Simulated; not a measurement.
**CeSb: optical spectrum from first principles**

What colour and refractive index does CeSb have at this level of theory? The cell comes from an older database entry, whose edges can differ from later determinations, mostly by under a per cent.

Method: DFT, PBE, plane-wave PAW, default files, scalar-relativistic, independent-particle optical response without local fields.

The database entry behind the starting cell differs from later determinations by our own check (about 0.3 % short), so it need not match the best structure at ambient conditions.

In doubt: a part-filled 4f shell, where there is one, can sit in one of many states, so energies may not be the lowest and differences between runs may mislead; derivatives with an open 4f shell can jump between states, which bears on forces and vibrations.

## 1. The structure

Symmetry: Fm-3m, No. 225, cubic system. Conventional cell: a = 6.399 Å, b = 6.399 Å, c = 6.399 Å, α = 90.00°, β = 90.00°, γ = 90.00°. Nearest to Ce lie 6 Sb at 3.20 Å. Nearest to Sb lie 6 Ce at 3.20 Å. Farther neighbours are not listed.

## 2. Ground state and bands

First the ground state: is it a metal or has it a gap?

This step: DFT, PBE, plane-wave PAW, default files, scalar-relativistic, ground state.

input.yaml reads:

```yaml
crystal:
  lattice:
    - [0.0, 3.1995, 3.1995]
    - [3.1995, 0.0, 3.1995]
    - [3.1995, 3.1995, 0.0]
  atoms:
    - { symbol: Ce, position: [0.0, 0.0, 0.0], spin: 1.0 }
    - { symbol: Sb, position: [0.5, 0.5, 0.5] }
magnetization:
  spin_polarized: true
kpoints:
  mp_grid: { grid: [6, 6, 6] }
  band_path:
    path:
      - [[0.0, 0.0, 0.0], [0.5, 0.0, 0.5], [0.5, 0.25, 0.75], [0.375, 0.375, 0.75], [0.0, 0.0, 0.0], [0.5, 0.5, 0.5], [0.625, 0.25, 0.625], [0.5, 0.25, 0.75], [0.5, 0.5, 0.5], [0.375, 0.375, 0.75]]
      - [[0.625, 0.25, 0.625], [0.5, 0.0, 0.5]]
    npoints: 7
scf:
  occupations: { method: fermi_dirac, width: 0.05 }
  n_extra_bands: 6
hamiltonian:
  xc: pbe
  pseudopotentials: { kind: paw }
output:
  forces: true
  stress: true
  populations: true
  write_bands: true
```

Started as:

```console
$ dft run input.yaml --threads 2 --pin off --max-ram 5120MiB --backend cpu --events-out ev --progress --plain --runs-dir out
```

Numbers of over 12 decimals in the logs are rounded to 6 here.

What it wrote:

```text
Ce: projections on atomic orbitals take those of the free atom [Kr 4d10] 4f1 5s2 5p6 5d1 6s2, of charge +0.00 (hamiltonian.pseudopotentials.projection_atoms); the dataset's partial waves leave at most 1.4e-5 of an orbital's norm unspanned inside its sphere
scf.n_extra_bands = 6 over 14 filled bands (N_el = 27.0): the run solves 20 bands
Engine: dft, aarch64-unknown-linux-gnu
Pseudopotentials: kind: paw
Pseudopotential: Ce, paw, valence charge 12, recommended cutoff 420 eV (normal), Ce.paw
Pseudopotential: Sb, paw, valence charge 15, recommended cutoff 420 eV (normal), Sb.paw
Functional definition: PBE
  parameter kappa = 0.804
  parameter beta = 0.066725
  exchange = pbe_x(kappa = kappa, mu = beta*pi^2/3)
  correlation = pbe_c(beta = beta)
Crystal: 2 atoms, lattice volume = 65.505 Å³
Basis set: ecut = 420 eV, 1243 PW (Γ), exchange–correlation on 64×64×64 points (8 copies of the dense FFT grid, shifted against one another)
Bands: 20, of which v1, the nominal top of the filled ones, is band 14 counted from 1 (13 counted from 0)
Symmetry: 48 space group operations
Space group: Fm-3m (ITA 225), of the structure as read, at distance tolerance 4.0e-5 Å
Magnetic group: BNS 225.116 (UNI 1618), of the structure as read, at distance tolerance 4.0e-5 Å
k-points: 16 of 216
Non-local potential: Ce, projectors of the file, l = 0: 3, l = 1: 2, l = 2: 2, l = 3: 3
Non-local potential: Sb, projectors of the file, l = 0: 2, l = 1: 2, l = 2: 2, l = 3: 2
PAW form: soft (Blöchl's): semilocal exchange-correlation on the pseudo side does not see the compensation charge
PAW one-centre angular grid: Ce, 590 points (default); XC on 64 Gauss nodes
PAW one-centre angular grid: Sb, 590 points (default); XC on 64 Gauss nodes
Initial density: superposition of atomic densities (chi_scale 0.1, normalization cell, long waves kept (reshape's long-wave potential 0.00 eV rms))
Starting moments: Σ|m| = 1 μB on 1 of 2 sites
Initial wavefunctions: pseudopotential atomic-orbital guess
Functional: x = pbe(κ = 0.804, μ = 0.219515), c = pbe(β = 0.066725)
SCF iter   1: F=—  HF=-13062.603234 eV  |F-HF|=—  |Δ(HF+E_count)|=         —  Δρ=7.22e-2 (↑4.64e-2 ↓7.22e-2)  dr2=3.57e0  dr2_m=2.72e-1  M=0.674 μB ∫|m|=0.690 μB  β_m=0.30  ethr=3.10e-3  ⟨swp⟩=5.9  Hψ=3090  notcnv=0
Mixer restart at iter 1: flushing history
preconditioner: auto → Kerker (q_TF=auto, 2.354 Å⁻¹)  [metal: Δε(μ)=0.033 eV  Ē_g=4.300 eV  σ=0.050 eV  W_gap=0.16  n_scr=14 (ndim 8)  ℏωp=13.8 eV  f_vac=0.001  D(μ)=8.98/eV (n_scr^D=136)]
spin=Collinear: Kerker preconditioning applied to the charge; magnetization (m = ρ↑ − ρ↓) channel mixes plain (no charge-response kernel on spin).
SCF iter   2: F=—  HF=-13062.349234 eV  |F-HF|=—  |Δ(HF+E_count)|=   2.54e-1  Δρ=5.00e-2 (↑3.21e-2 ↓5.00e-2)  dr2=1.55e0  dr2_m=1.31e-1  M=0.700 μB ∫|m|=0.716 μB  β_m=0.59  ethr=3.10e-3  ⟨swp⟩=3.1  Hψ=1445  notcnv=0  defer=1
SCF iter   3: F=—  HF=-13061.779924 eV  |F-HF|=—  |Δ(HF+E_count)|=   5.69e-1  Δρ=2.15e-2 (↑2.15e-2 ↓8.51e-3)  dr2=1.96e-1  dr2_m=1.12e-1  M=0.868 μB ∫|m|=0.923 μB  β_m=0.79  ethr=3.10e-3  ⟨swp⟩=3.2  Hψ=2285  notcnv=0
SCF iter   4: F=—  HF=-13062.073263 eV  |F-HF|=—  |Δ(HF+E_count)|=   2.93e-1  Δρ=6.72e-3 (↑6.72e-3 ↓3.15e-3)  dr2=5.22e-2  dr2_m=2.88e-3  M=0.762 μB ∫|m|=0.834 μB  β_m=0.89  ethr=7.28e-4  ⟨swp⟩=2.9  Hψ=1292  notcnv=0
SCF iter   5: F=—  HF=-13062.204673 eV  |F-HF|=—  |Δ(HF+E_count)|=         —  Δρ=2.70e-3 (↑2.70e-3 ↓1.03e-3)  dr2=4.04e-3  dr2_m=1.54e-3  M=0.809 μB ∫|m|=0.874 μB  β_m=0.89  ethr=1.93e-4  ⟨swp⟩=3.0  Hψ=1511  notcnv=0
Mixer restart at iter 5: flushing history
SCF iter   6: F=—  HF=-13062.216407 eV  |F-HF|=—  |Δ(HF+E_count)|=   1.17e-2  Δρ=2.61e-3 (↑2.61e-3 ↓1.03e-3)  dr2=2.41e-3  dr2_m=1.74e-3  M=0.852 μB ∫|m|=0.919 μB  β_m=0.45  ethr=1.50e-5  ⟨swp⟩=2.2  Hψ=1176  notcnv=0
SCF iter   7: F=—  HF=-13062.221861 eV  |F-HF|=—  |Δ(HF+E_count)|=   5.45e-3  Δρ=1.49e-3 (↑1.49e-3 ↓5.34e-4)  dr2=7.54e-4  dr2_m=4.80e-4  M=0.875 μB ∫|m|=0.944 μB  β_m=0.66  ethr=8.91e-6  ⟨swp⟩=2.4  Hψ=1294  notcnv=0
SCF iter   8: F=—  HF=-13062.225273 eV  |F-HF|=—  |Δ(HF+E_count)|=   3.41e-3  Δρ=1.09e-3 (↑1.09e-3 ↓4.36e-4)  dr2=1.56e-4  dr2_m=3.08e-4  M=0.894 μB ∫|m|=0.967 μB  β_m=0.99  ethr=2.79e-6  ⟨swp⟩=2.6  Hψ=1372  notcnv=0
[...]
SCF iter  12: F=—  HF=-13062.207276 eV  |F-HF|=—  |Δ(HF+E_count)|=   2.11e-1  Δρ=1.24e-3 (↑1.24e-3 ↓3.50e-4)  dr2=5.51e-4  dr2_m=2.67e-4  M=0.895 μB ∫|m|=0.974 μB  β_m=0.96  ethr=1.85e-4  ⟨swp⟩=3.7  Hψ=1340  notcnv=0
SCF iter  13: F=—  HF=-13062.207788 eV  |F-HF|=—  |Δ(HF+E_count)|=         —  Δρ=3.02e-4 (↑3.02e-4 ↓1.42e-4)  dr2=9.35e-5  dr2_m=9.32e-6  M=0.896 μB ∫|m|=0.973 μB  β_m=0.96  ethr=2.04e-6  ⟨swp⟩=2.4  Hψ=1350  notcnv=0
Mixer restart at iter 13: flushing history
SCF iter  14: F=—  HF=-13062.207876 eV  |F-HF|=—  |Δ(HF+E_count)|=         —  Δρ=1.78e-4 (↑1.78e-4 ↓4.99e-5)  dr2=2.22e-5  dr2_m=5.38e-6  M=0.894 μB ∫|m|=0.973 μB  ethr=3.46e-7  ⟨swp⟩=2.4  Hψ=1290  notcnv=0
Mixer restart at iter 14: flushing history
SCF iter  15: F=—  HF=-13062.226799 eV  |F-HF|=—  |Δ(HF+E_count)|=         —  Δρ=2.82e-5 (↑1.93e-5 ↓2.82e-5)  dr2=2.36e-6  dr2_m=7.92e-8  M=0.893 μB ∫|m|=0.961 μB  β_m=0.96  ethr=1.18e-8  ⟨swp⟩=5.2  Hψ=2103  notcnv=0
SCF iter  16: F=—  HF=-13062.226801 eV  |F-HF|=—  |Δ(HF+E_count)|=   1.39e-6  Δρ=1.43e-5 (↑1.08e-5 ↓1.43e-5)  dr2=6.13e-7  dr2_m=1.87e-8  M=0.893 μB ∫|m|=0.960 μB  β_m=0.98  ethr=8.75e-9  ⟨swp⟩=2.4  Hψ=1244  notcnv=0
SCF iter  17: F=—  HF=-13062.226801 eV  |F-HF|=—  |Δ(HF+E_count)|=   1.66e-7  Δρ=7.67e-6 (↑7.67e-6 ↓4.06e-6)  dr2=1.22e-7  dr2_m=8.15e-9  M=0.893 μB ∫|m|=0.960 μB  β_m=0.90  ethr=2.27e-9  ⟨swp⟩=2.0  Hψ=795  notcnv=0
SCF iter  18: F=—  HF=-13062.226801 eV  |F-HF|=—  |Δ(HF+E_count)|=   6.06e-9  Δρ=1.94e-6 (↑1.94e-6 ↓1.05e-6)  dr2=1.89e-9  dr2_m=8.38e-10  M=0.893 μB ∫|m|=0.960 μB  β_m=0.95  ethr=4.53e-10  ⟨swp⟩=2.0  Hψ=1152  notcnv=0
SCF iter  19: F=-13062.226801 eV  HF=-13062.226801 eV  |F-HF|=4.11e-9  |Δ(HF+E_count)|=   1.10e-8  Δρ=2.17e-6 (↑2.17e-6 ↓4.72e-7)  dr2=4.49e-9  dr2_m=5.20e-10  M=0.893 μB ∫|m|=0.960 μB  ethr=6.99e-12  ⟨swp⟩=2.0  Hψ=1972  notcnv=0
SCF 1 converged in 19 iterations: F = -13062.226801 eV  dr2 = 4.49e-9
  greatest PAW one-centre occupation: 0.995 electrons in one spin orbital (limit 2), on the Sb atom at site 1 (counted from 0), in its partial waves of l = 2
NSCF: frozen V_eff on 72 k-points
SCF converged after 19 iterations
Magnetization: 0.8931 μB (13.9465 up, 13.0535 down)
Absolute magnetization: 0.9607 μB (∫|ρ↑−ρ↓|, with the PAW one-centre terms)
Spin contamination: 0.0098 ħ² per cell (⟨S²⟩ above its minimum at these occupations)
Per-site moments (μB) at R_I (Å): [(0.845531, 1.319794), (-0.031026, 1.319794)]
Free energy (F): -13062.226801 eV
Harris-Foulkes:  -13062.226801 eV  (|F-HF|=4.11e-9)
Internal energy: -13062.181799 eV  (E = F + TS)
E sigma→0 (E₀):  -13062.204300 eV
Entropy (-TS):   -0.045002 eV (-22.501 meV/atom)
Fermi energy:    10.691536 eV
--- Per-component energies (eV) ---
  E_band       = -195.512009
  E_kinetic    = 575.463202
  E_local      = -2110.113455  (includes V_loc(G=0)·N_el)
  E_nonlocal   = 325.082720
  E_hartree    = 909.697427
  E_xc         = -360.609305
  E_vxc        = -342.700125  (∫ρ·V_xc dr)
  E_paw        = -10056.761026  (= ΣΔE_a)
  E_vpaw       = -462.637990  (= ΣTr[D̂ρ^β])
  E_aug_tail   = -0.000001  (compensation charges beyond the density's cutoff)
  E_ewald      = -2344.941360
  E_smearing   = -0.045002  (= −TS)
  E_closure    = 0.000000  (closes the sum)
  Σ components = -13062.226801   (vs F -13062.226801, Δ=0.00e0)
--- Forces (eV/Å), atoms counted from 1 ---
  atom   1  Ce    -0.00000000    -0.00000000    -0.00000000
  atom   2  Sb     0.00000000    -0.00000000    -0.00000000
  max |Σ_I F_I| component: 9.37e-29 eV/Å
--- Stress (GPa, compression-positive) ---
        0.049176       0.000000       0.000000
       -0.000000       0.049176      -0.000000
        0.000000       0.000000       0.049176
  P = ⅓ Tr σ = 0.0492 GPa (0.492 kbar)
--- Band table (eV; the first three rows and the last of 32) ---
  k-point 0 ↑: bands = [... 10 lower, 10.0062, 10.0062, 10.0062, 10.5364, 11.2020, 11.2020, 11.2020, 11.5162, ... 2 higher]
  k-point 1 ↑: bands = [... 10 lower, 9.1627, 9.6115, 9.6115, 10.5246, 11.0399, 11.0969, 11.0969, 11.1895, ... 2 higher]
  k-point 2 ↑: bands = [... 10 lower, 7.6418, 8.9192, 8.9192, 10.5705, 10.8869, 10.9258, 10.9258, 11.0684, ... 2 higher]
  k-point 15 ↓: bands = [... 10 lower, 8.7700, 8.8086, 9.1101, 11.0579, 11.3329, 11.3980, 11.4154, 11.4490, ... 2 higher]
--- Löwdin populations: 2 sites ---
  site symbol       q [e]    m [muB]
     0     Ce     11.7775     0.9457
     1     Sb     15.1895    -0.0588
  spilling = 0.001223 (of n_electrons = 27.000000)
```

It took 15 s on 2 threads of Arm Neoverse N1, shared host; peak memory 0.38 GiB; 20 s of CPU time.

Reading the cycles: dr2 is the Hartree energy of the density residual (eV), the measure of convergence; HF is the Harris–Foulkes estimate of the energy, which meets the free energy F at convergence.

This step gave:

| Property | Result |
| --- | --- |
| free energy | -13062.2268 eV |
| Fermi energy | 10.69 eV |
| magnetization | 0.8931 μB |
| absolute magnetization | 0.9607 μB |
| site moments | 0.8455, -0.03103 μB |
| electrons | 27 |
| symmetry operations | 48 |
| pressure | 0.04918 GPa |
| volume | 65.51 Å³ |
| gap on the path | 0 eV |

There are states at the Fermi level within the smearing, so the occupations stay smeared and the carriers get a Drude term. The cell is left with a pressure of 0.0 GPa, as it stands unrelaxed at this level.

Both spins together. Electronic bands along the path, in eV, zero at the Fermi level; # counts the bands kept:

```csv
point,#6,#7,#8,#9,#10,#11,#12,#13
Γ,-0.42,-0.42,-0.42,-0.15,0.51,0.51,0.51,0.82
0.57 of the way,-0.94,-0.81,-0.81,-0.41,-0.13,0.13,0.22,0.31
X,-0.89,-0.78,-0.78,-0.74,-0.55,0.02,0.16,0.28
0.57 of the way,-1.70,-1.58,-1.49,-0.06,0.02,0.15,0.23,0.27
W,-1.89,-1.81,-1.81,0.02,0.10,0.10,0.22,0.35
0.57 of the way,-1.91,-1.61,-1.56,0.02,0.04,0.14,0.22,0.32
K,-1.92,-1.46,-1.43,0.01,0.01,0.14,0.23,0.31
0.57 of the way,-1.56,-1.25,-1.12,-0.14,0.23,0.27,0.30,0.38
Γ,-0.42,-0.42,-0.42,-0.15,0.51,0.51,0.51,0.82
0.43 of the way,-1.29,-1.22,-1.22,-0.16,0.28,0.35,0.35,0.43
L,-2.06,-2.04,-2.04,-0.07,0.17,0.20,0.20,0.36
0.43 of the way,-1.96,-1.91,-1.89,-0.05,0.15,0.17,0.20,0.35
U,-1.92,-1.46,-1.43,0.01,0.01,0.14,0.23,0.31
0.43 of the way,-1.91,-1.61,-1.56,0.02,0.04,0.14,0.22,0.32
W,-1.89,-1.81,-1.81,0.02,0.10,0.10,0.22,0.35
0.43 of the way,-1.88,-1.80,-1.78,-0.02,0.14,0.15,0.21,0.35
L,-2.06,-2.04,-2.04,-0.07,0.17,0.20,0.20,0.36
0.43 of the way,-1.96,-1.91,-1.89,-0.05,0.15,0.17,0.20,0.35
K,-1.92,-1.46,-1.43,0.01,0.01,0.14,0.23,0.31
jump to U,-1.92,-1.46,-1.43,0.01,0.01,0.14,0.23,0.31
0.57 of the way,-1.31,-1.02,-0.94,-0.38,-0.17,0.02,0.16,0.27
X,-0.89,-0.78,-0.78,-0.74,-0.55,0.02,0.16,0.28
```

[end of part 1 of 2]

[Logs are printed without paths, hosts, clocks, repeated set-up lines and the standing remarks that a program may print on its own settings, such as how far it seeks lower states.]

[Hosts, paths, dates, database ids (printed as entryN), source tags and the programs' standing remarks are cut or masked in the printed files.]
